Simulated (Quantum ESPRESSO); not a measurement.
# RbCl: electronic free energy of the static lattice less the lowest against volume, fitted and tested on a withheld row

The database entry behind the starting cell differs from later determinations by our own check (about 0.5 % short), so it need not match the best structure at ambient conditions.

System: RbCl, 1 Rb and 1 Cl in the cell, space group Fm-3m. From the study “RbCl (Fm-3m): a volume series of phonon spectra”.

Method: DFT LDA, scalar-relativistic, plane waves, GBRV ultrasoft pseudopotentials (Quantum ESPRESSO 7.5). Settings shared by all rows: cutoff 40 Ry, 6×6×6 k-mesh, fixed occupations, SCF threshold 1.00e-12 Ry. The supercell is 7.5 Å across at its narrowest and was not tested against a larger one: only its own wavevectors are exact, and acoustic branches between them, with the entropy at low temperature, can be off.

Each row is one run; the cell is scaled evenly and the fractional positions agree within 0.0002.

The table, with one value held back (times on 8 MPI ranks of Arm Neoverse N1, shared host):

```
volume (Å³/atom)  electronic free energy of the static lattice less the lowest (meV/atom)   time
          31.403                                                                    2.175    4 s
          31.889                                                                    0.523    4 s
          32.374                                                                    0.000    4 s
           32.86                                                                    0.439  4.1 s
          33.346                                                                        ?  4.1 s
          33.993                                                                    4.873  4.1 s
```

What electronic free energy of the static lattice less the lowest should the row at volume = 33.346 Å³/atom hold? Fit a suitable law to the other rows.

**Law.** Energy against volume follows the Birch–Murnaghan form, which is a polynomial in the Eulerian strain: second order (which fixes B′ at 4), a parabola in t = (V/32.86)^(−2/3) − 1. In symbols, E = c0 + c1 t + c2 t², with electronic free energy of the static lattice less the lowest in meV/atom.

**Fit.** Least squares on 5 rows gives c0 = 0.42758, c1 = -91.4068 and c2 = 4819.42.

```
volume (Å³/atom)          t  computed      fit  computed − fit
          31.403   0.030697     2.175   2.1630          0.0120
          31.889   0.020198     0.523   0.5475         -0.0245
          32.374  0.0099832     0.000  -0.0046          0.0046
           32.86          0     0.439   0.4276          0.0114
          33.993  -0.022346     4.873   4.8766         -0.0036
```

The slope vanishes at t = 0.009483, so the minimum lies at V = 32.86 × (1 + t)^(−3/2) = 32.4 Å³/atom. There B = V d²E/dV² = (4/9)(1 + t)² (d²E/dt²) / V = 21.6 GPa.

**Prediction.** At volume = 33.346 Å³/atom, t = -0.0097401, so the law predicts 1.7751 meV/atom. The computed value is 1.775 meV/atom, within one unit of its last digit of the prediction. The row lies between fitted rows, so this is an interpolation. The miss is of the size of the rounding of the printed values.

[Logs are printed without paths, hosts, clocks, repeated set-up lines and the standing remarks that a program may print on its own settings, such as how far it seeks lower states.]

[Hosts, paths, dates, database ids (printed as entryN), source tags and the programs' standing remarks are cut or masked in the printed files.]

[A step with changed settings may run another functional than the one named; its input shows which.]
